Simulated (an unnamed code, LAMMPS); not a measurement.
# Liquid mixture of thiophene and H2O on graphene at 300 K (231 atoms): a short ab initio trajectory

Aim: follow liquid mixture of thiophene and H2O on graphene at 300 K (231 atoms) for a short time with forces from DFT, then look at structure and electrons in the last frame.

Main program and level: unnamed code; Kohn-Sham DFT, PBE+D4, PAW (set soft_2), plane waves.

## Step 1: Set-up

The cell holds 231 atoms: 128 C, 17 S, 80 H and 6 O. Cell: a = 12.300 Å, b = 12.783 Å, c = 18.786 Å, α = 90.0°, β = 90.0°, γ = 90.0°. It derives from C (1 layer(s) of graphene, 5 x 3 rectangular cells, a = 2.46 A). 17 thiophene, 6 H2O placed at random, at 1.06 g/cm³, on a fixed slab of 1 layer(s) of graphene, 5 x 3 rectangular cells, a = 2.46 Å, filling the gap to the slab's periodic image; overlaps pushed apart, then 10 ps at 450 K with MMFF94 bonds, angles, torsions, charges and radii (Halgren, J. Comput. Chem. 17, 490 (1996)) in harmonic and 12-6 forms; SPC/E water (Berendsen, Grigera and Straatsma, J. Phys. Chem. 91, 6269 (1987)); UFF radii (Rappe et al., J. Am. Chem. Soc. 114, 10024 (1992)) and scaled formal charges on the fixed solid. Snapshot after 20 ps at 300 K and fixed volume. Regions: solid, 60 atoms (60 C); liquid, 171 atoms (68 C, 17 S, 80 H and 6 O).

Limits known from the start: The network of contacts between molecules at the start is that of the classical potential that made the cell, and needn't be the one that DFT or experiment would give. One k-point is far too coarse for the carbon or group-IV sheet, and it can put spurious forces of up to about 1 eV/Å on the sheet's atoms. The Brillouin zone is sampled at Γ only, in a cell whose shortest periodic width is 12 Å.

## Step 2: Single point at the start

The forces at the start show how far the geometry lies from a minimum of this functional.

File input.yaml:

```yaml
crystal:
  lattice:
    - [12.3, 0.0, 0.0]
    - [0.0, 12.78253, 0.0]
    - [0.0, 0.0, 18.78625]
  atoms:
    - { symbol: C, position: [0.0, 0.0, 0.0] }
    - { symbol: C, position: [0.1, 0.05555, 0.0] }
    - { symbol: C, position: [0.1, 0.16666, 0.0] }
    - { symbol: C, position: [0.0, 0.22222, 0.0] }
    [... 221 atom lines left out ...]
    - { symbol: O, position: [0.52289, 0.75991, 0.64443] }
    - { symbol: H, position: [0.58232, 0.79876, 0.66934] }
    - { symbol: H, position: [0.52196, 0.68562, 0.66111] }
    - { symbol: O, position: [0.47225, 0.54684, 0.64811] }
    - { symbol: H, position: [0.39476, 0.5382, 0.63311] }
    - { symbol: H, position: [0.49556, 0.48423, 0.67613] }
kpoints:
  mp_grid: { grid: [1, 1, 1] }
hamiltonian:
  xc: pbe
  dispersion: d4
scf:
  occupations: { method: fermi_dirac, width: 0.05 }
output:
  forces: true
```

The run is started by

```sh
dft run input.yaml --threads 4 --pin off --max-ram 15872MiB --backend cpu --events-out ev --progress --plain --runs-dir out
```

Run time: 42 s. Hardware: 4 threads of Arm Neoverse V2, shared host; peak memory 4.4 GiB; 2.7 min of CPU time.

Read from the output:

```
free energy            : -52138.6172 eV
free energy per atom   : -225.7083 eV/atom
SCF cycles             : 10
r.m.s. force component : 0.7824 eV/Å
longest force          : 4.316 eV/Å
Fermi energy           : 1.795 eV
```

The r.m.s. force component of 0.78 eV/Å sets the starting point.

Length of the force by element:

```tsv
element	coordination	atoms	mean length of the force (eV/Å)	spread	least	most
C	all	128	0.964	1.08	0.0056	4.32
H	all	80	1.05	0.627	0.172	3.36
O	all	6	0.827	0.093	0.670	0.98
S	all	17	1.17	0.659	0.350	2.92
```

## Step 3: Dynamics at 300 K

A Nosé–Hoover thermostat steers the temperature while disturbing the dynamics little. The time step is 0.5 fs, short enough for the stretching of bonds to hydrogen.

input.yaml, as its differences from that of step 2:

```diff
@@ -16 +16,8 @@
   forces: true
+md:
+  timestep: 0.5
+  n_steps: 136
+  ensemble: nvt_nose_hoover
+  temperature: 300
+  initial_velocities: maxwell_boltzmann
+  seed: 5239
```

The job ended after 62 min (4 threads; peak memory 4.9 GiB).

The program notes that it switched symmetry off.

Rows from the run:

```tsv
time (fs)	T (K)	potential (meV/atom)	conserved (meV/atom)
0.0	300	0.0	0.00
4.5	254	6.0	0.01
9.0	277	3.0	-0.01
13.5	288	1.6	-0.02
18.0	257	5.6	0.02
22.5	308	-0.9	-0.01
27.0	270	4.1	0.02
31.5	254	6.3	0.01
36.5	262	5.3	0.01
41.0	270	4.4	-0.02
45.5	291	1.9	-0.01
50.0	285	2.8	0.00
54.5	279	3.8	0.02
59.0	285	3.2	0.02
63.5	271	5.1	0.02
68.0	274	4.9	0.00
```

Mean square displacement from the first frame to the last: C 0.035 Å², S 0.062 Å², H 0.20 Å², O 0.12 Å².

The mean square displacement by time lag:

```tsv
time lag (fs)	C (Å²)	H (Å²)	O (Å²)	S (Å²)
0.5	1.3e-5	2.0e-4	9.9e-6	6.0e-6
1.5	1.1e-4	0.00177	8.8e-5	5.3e-5
3.0	4.4e-4	0.00649	3.4e-4	2.1e-4
4.5	9.6e-4	0.0128	7.5e-4	4.7e-4
6.0	0.00163	0.0197	0.00130	8.3e-4
7.0	0.00213	0.0242	0.00174	0.00112
8.5	0.00295	0.0314	0.00252	0.00163
10.0	0.00382	0.0394	0.00345	0.00222
11.5	0.00469	0.0486	0.00451	0.00288
13.0	0.00555	0.0584	0.00570	0.00361
14.0	0.00610	0.0645	0.00656	0.00412
15.5	0.00687	0.0724	0.00794	0.00493
17.0	0.00759	0.0781	0.00944	0.00578
18.5	0.00825	0.0819	0.0111	0.00666
20.0	0.00889	0.0849	0.0128	0.00757
21.0	0.00931	0.0868	0.0141	0.00818
22.5	0.00994	0.0900	0.0161	0.00912
24.0	0.0106	0.0932	0.0182	0.0101
25.5	0.0112	0.0958	0.0204	0.0111
27.0	0.0119	0.0974	0.0228	0.0121
28.0	0.0123	0.0979	0.0244	0.0127
29.5	0.0130	0.0983	0.0270	0.0138
31.0	0.0136	0.0990	0.0296	0.0148
32.5	0.0142	0.101	0.0323	0.0160
34.0	0.0148	0.104	0.0351	0.0171
```

The drift taken off is the plain mean over atoms, not the centre of mass, so with hydrogen in the cell the heavy atoms' values at short lags are too large.

Over the second half of 68 fs the temperature averages 275 K with swings of 11 K r.m.s. The conserved energy stays within 0.05 meV/atom. From first frame to last H has the largest mean square displacement, 0.20 Å² at the end; the farthest move is 1.17 Å. The run spans 0.07 ps, too short for its means to be equilibrium values.

## Step 4: Local order late in the run

The g(r) is a mean over the second half.

Density 1.27 g/cm³, 12.79 Å³ an atom.

Mean of 15 frames. Pair distribution functions g(r), in bins of 0.2 Å:

```tsv
r (Å)	total	C-C	C-H	C-S	C-O	H-H	H-S
0.90	0.43	0.00	0.01	0.00	0.00	0.00	0.00
1.10	2.65	0.00	6.56	0.00	0.00	0.00	0.00
1.30	1.04	3.41	0.00	0.00	0.00	0.00	0.00
1.50	2.15	6.75	0.00	0.00	0.00	0.65	0.00
1.70	0.55	0.00	0.00	5.96	0.00	0.27	0.00
1.90	0.05	0.00	0.00	0.22	0.00	0.09	0.00
2.10	0.49	0.00	1.16	0.00	0.00	0.33	0.00
2.30	0.89	0.90	1.25	0.00	0.00	0.64	0.97
2.50	2.06	4.66	0.07	2.40	0.00	1.68	4.06
2.70	0.52	0.08	0.21	0.39	0.00	2.77	0.36
2.90	0.86	1.52	0.43	0.00	0.00	1.19	0.54
3.10	0.43	0.00	0.57	0.00	0.08	0.93	0.85
3.30	0.72	0.08	1.18	0.00	0.47	0.95	1.16
3.50	0.91	0.24	1.27	0.64	0.92	1.03	2.17
3.70	1.43	2.36	0.75	0.93	1.09	1.30	2.58
3.90	0.85	0.66	0.85	1.08	1.25	1.04	0.71
4.10	0.91	0.80	0.94	1.02	1.17	0.90	0.91
4.30	1.36	2.16	0.84	1.10	0.87	1.36	1.07
4.50	0.93	0.65	0.96	1.12	0.44	1.48	1.00
4.70	0.93	0.81	0.92	1.06	1.14	1.04	1.08
4.90	1.19	1.81	0.86	0.94	1.03	0.94	0.92
5.10	1.22	1.84	0.90	1.14	0.44	1.11	0.80
5.30	0.89	0.80	0.89	1.12	0.59	1.05	0.78
5.50	0.93	0.82	0.92	1.12	1.02	1.01	0.92
5.70	1.05	1.25	0.93	0.99	0.83	1.05	0.96
5.90	0.88	0.83	0.87	0.86	0.63	1.00	1.12
6.10	1.01	1.16	0.93	0.79	0.68	1.01	1.17
6.30	0.98	1.05	0.91	1.11	0.49	1.06	0.90
```

## Step 5: Single point at the last frame

The last frame is solved once more, with the analyses that the dynamics left out.

File input.yaml:

```yaml
crystal:
  lattice:
    - [12.3, 0.0, 0.0]
    - [0.0, 12.78253, 0.0]
    - [0.0, 0.0, 18.78625]
  atoms:
    - { symbol: C, position: [0.00015, 0.99728, 0.99903] }
    - { symbol: C, position: [0.1022, 0.05094, 0.99913] }
    - { symbol: C, position: [0.10219, 0.16423, 0.00287] }
    - { symbol: C, position: [0.00273, 0.22134, 0.00493] }
    [... 221 atom lines left out ...]
    - { symbol: O, position: [0.50926, 0.75525, 0.64867] }
    - { symbol: H, position: [0.5772, 0.76665, 0.62594] }
    - { symbol: H, position: [0.49475, 0.67955, 0.65527] }
    - { symbol: O, position: [0.50222, 0.54629, 0.63871] }
    - { symbol: H, position: [0.42957, 0.51344, 0.62861] }
    - { symbol: H, position: [0.53543, 0.48961, 0.66515] }
kpoints:
  mp_grid: { grid: [1, 1, 1] }
hamiltonian:
  xc: pbe
  dispersion: d4
scf:
  occupations: { method: fermi_dirac, width: 0.05 }
output:
  forces: true
  stress: true
  populations: true
  dos:
    method: { smearing: { sigma: 0.08 } }
    de: 0.1
    projected:
      site_lists:
        C: [C]
        H: [H]
        O: [O]
        S: [S]
        solid: [0, 1, 2, 3, 4, 5, 6, 7, 8, 9, 10, 11, 12, 13, 14, 15, 16, 17, 18, 19, 20, 21, 22, 23, 24, 25, 26, 27, 28, 29, 30, 31, 32, 33, 34, 35, 36, 37, 38, 39, 40, 41, 42, 43, 44, 45, 46, 47, 48, 49, 50, 51, 52, 53, 54, 55, 56, 57, 58, 59]
  eigenvalues: true
  write_density: true
  write_potential: true
  volumetric_format: npy
  elf: true
```

The job ended after 89 s (4 threads; peak memory 4.5 GiB; 5.8 min of CPU time).

The program notes that the exchange-correlation potential is rough where the density is thin.

Read from the output:

```
free energy                : -52137.4855 eV
free energy per atom       : -225.7034 eV/atom
SCF cycles                 : 10
pressure                   : -0.1267 GPa
r.m.s. force component     : 0.9007 eV/Å
longest force              : 4.785 eV/Å
Fermi energy               : 1.902 eV
spilling of the projection : 0.01222
```

Length of the force by element:

```tsv
element	coordination	atoms	mean length of the force (eV/Å)	spread	least	most
C	all	128	1.60	0.863	0.211	4.79
H	all	80	0.944	0.582	0.173	3.30
O	all	6	1.20	0.795	0.212	2.43
S	all	17	1.22	0.490	0.302	1.99
```

Löwdin charges by element (they lack the spilled electrons, 0.039 e an atom on average):

```tsv
element	coordination	atoms	mean charge (e)	spread	least	most
C	all	128	-0.102	0.143	-0.330	0.0487
H	all	80	0.235	0.0687	0.176	0.411
O	all	6	-0.706	0.0164	-0.733	-0.679
S	all	17	0.431	0.0337	0.374	0.498
```

By region:

```tsv
region	atoms	mean length of the force (eV/Å)
solid	60	1.34
liquid	171	1.33
```

States in the cell by windows of 1 eV, zero at the Fermi level; the larger projections on atomic orbitals stand beside the total:

```tsv
from (eV)	to (eV)	total	C p	solid	H s	S p	C s
-14	-13	53.9	14.2	9.9	4.8	2.3	27.8
-13	-12	12.0	8.4	11.9	0.0	0.0	3.4
-12	-11	4.3	2.5	4.3	0.0	0.0	1.8
-11	-10	13.7	10.0	11.5	0.4	0.0	2.9
-10	-9	82.0	37.6	12.2	13.5	5.2	18.3
-9	-8	48.2	26.4	8.7	9.4	2.3	2.9
-8	-7	26.4	22.0	23.5	0.7	0.0	1.8
-7	-6	46.5	37.4	27.5	3.8	1.6	1.2
-6	-5	124.7	85.9	22.5	15.8	13.7	2.0
-5	-4	66.5	37.5	16.7	5.0	16.3	0.8
-4	-3	32.9	20.5	16.8	0.9	6.2	0.2
-3	-2	45.1	26.1	11.4	0.1	11.0	0.1
-2	-1	49.0	41.2	7.0	0.1	6.9	0.2
-1	0	2.6	2.6	2.6	0.0	0.0	0.0
0	1	1.1	1.1	1.1	0.0	0.0	0.0
1	2	16.9	16.2	16.1	0.0	0.0	0.0
2	3	32.5	23.3	0.2	0.6	5.8	0.4
3	4	50.7	20.3	7.8	5.8	8.8	4.7
4	5	76.4	37.8	12.7	8.4	5.9	4.1
```

The curve was stored every 0.10 eV, coarse against its broadening of 0.08 eV, so these counts are rough.

Between -22 and -14 eV lie 122 more states.

The levels nearest the highest filled one (over half full), pooled over k-points and spins:

```tsv
level less the highest filled one (eV)	occupation
-0.530	2
-0.486	2
-0.469	2
-0.453	2
-0.0718	2
0	2
1.93	0
2.03	0
2.22	0
2.32	0
2.62	0
2.66	0
```

Planar average of the electrostatic potential energy along the normal, with the Fermi level as zero, after a running mean with a triangular window 4 Å wide at its base:

```tsv
height (Å)	potential energy (eV)
0.0	-9.14
0.6	-6.81
1.0	-3.81
1.6	-0.21
2.2	1.18
2.6	0.51
3.2	-0.96
3.7	-1.57
4.3	-1.27
4.8	-0.34
5.3	0.28
5.9	0.60
6.5	0.35
6.9	0.06
7.5	-0.20
7.9	-0.25
8.5	-0.27
9.1	-0.31
9.5	-0.30
10.1	-0.31
10.7	-0.22
11.2	-0.03
11.7	0.32
12.2	0.62
12.8	0.84
13.4	0.42
13.8	-0.26
14.4	-1.18
15.0	-1.50
15.4	-0.97
16.0	0.45
16.4	1.27
17.0	0.27
17.6	-3.12
18.1	-6.15
18.6	-9.03
```

Mean Löwdin charges: C -0.10, H +0.24, O -0.71, S +0.43 e (they miss 1.2 % of the electrons, so they add up to more than the cell's charge).

## Step 6: Results

| Property | Result |
| --- | --- |
| mean temperature, second half | 275.1 K |
| temperature swing, second half | 11.34 K |
| slope of the conserved energy against time, by least squares | 0.0282 meV/atom/ps |
| free energy per atom | -225.7034 eV/atom |
| pressure | -0.1267 GPa |
| r.m.s. force component | 0.9007 eV/Å |
| wall time of the 3 DFT runs | 64 min |

Over the second half of 68 fs the temperature averages 275 K with swings of 11 K r.m.s. The conserved energy stays within 0.05 meV/atom. The run spans 0.07 ps, too short for its means to be equilibrium values. No gap is quoted: the bands of a honeycomb sheet meet or nearly meet at one point of the zone, so the spacing of levels depends on whether the mesh holds it and on how the neighbours disturb the sheet.

Caveats: The pressure of a single frame lacks the kinetic term, about 0.30 GPa here.

[Logs are printed without paths, hosts, clocks, repeated set-up lines and the standing remarks that a program may print on its own settings, such as how far it seeks lower states.]

[Hosts, paths, dates, database ids (printed as entryN), source tags and the programs' standing remarks are cut or masked in the printed files.]

[The MMFF94 radii named for the starting cell were scaled by 0.96; in molecules described by MMFF94, hydrogen bound to N, O or S took a small fixed 12-6 site in their place.]
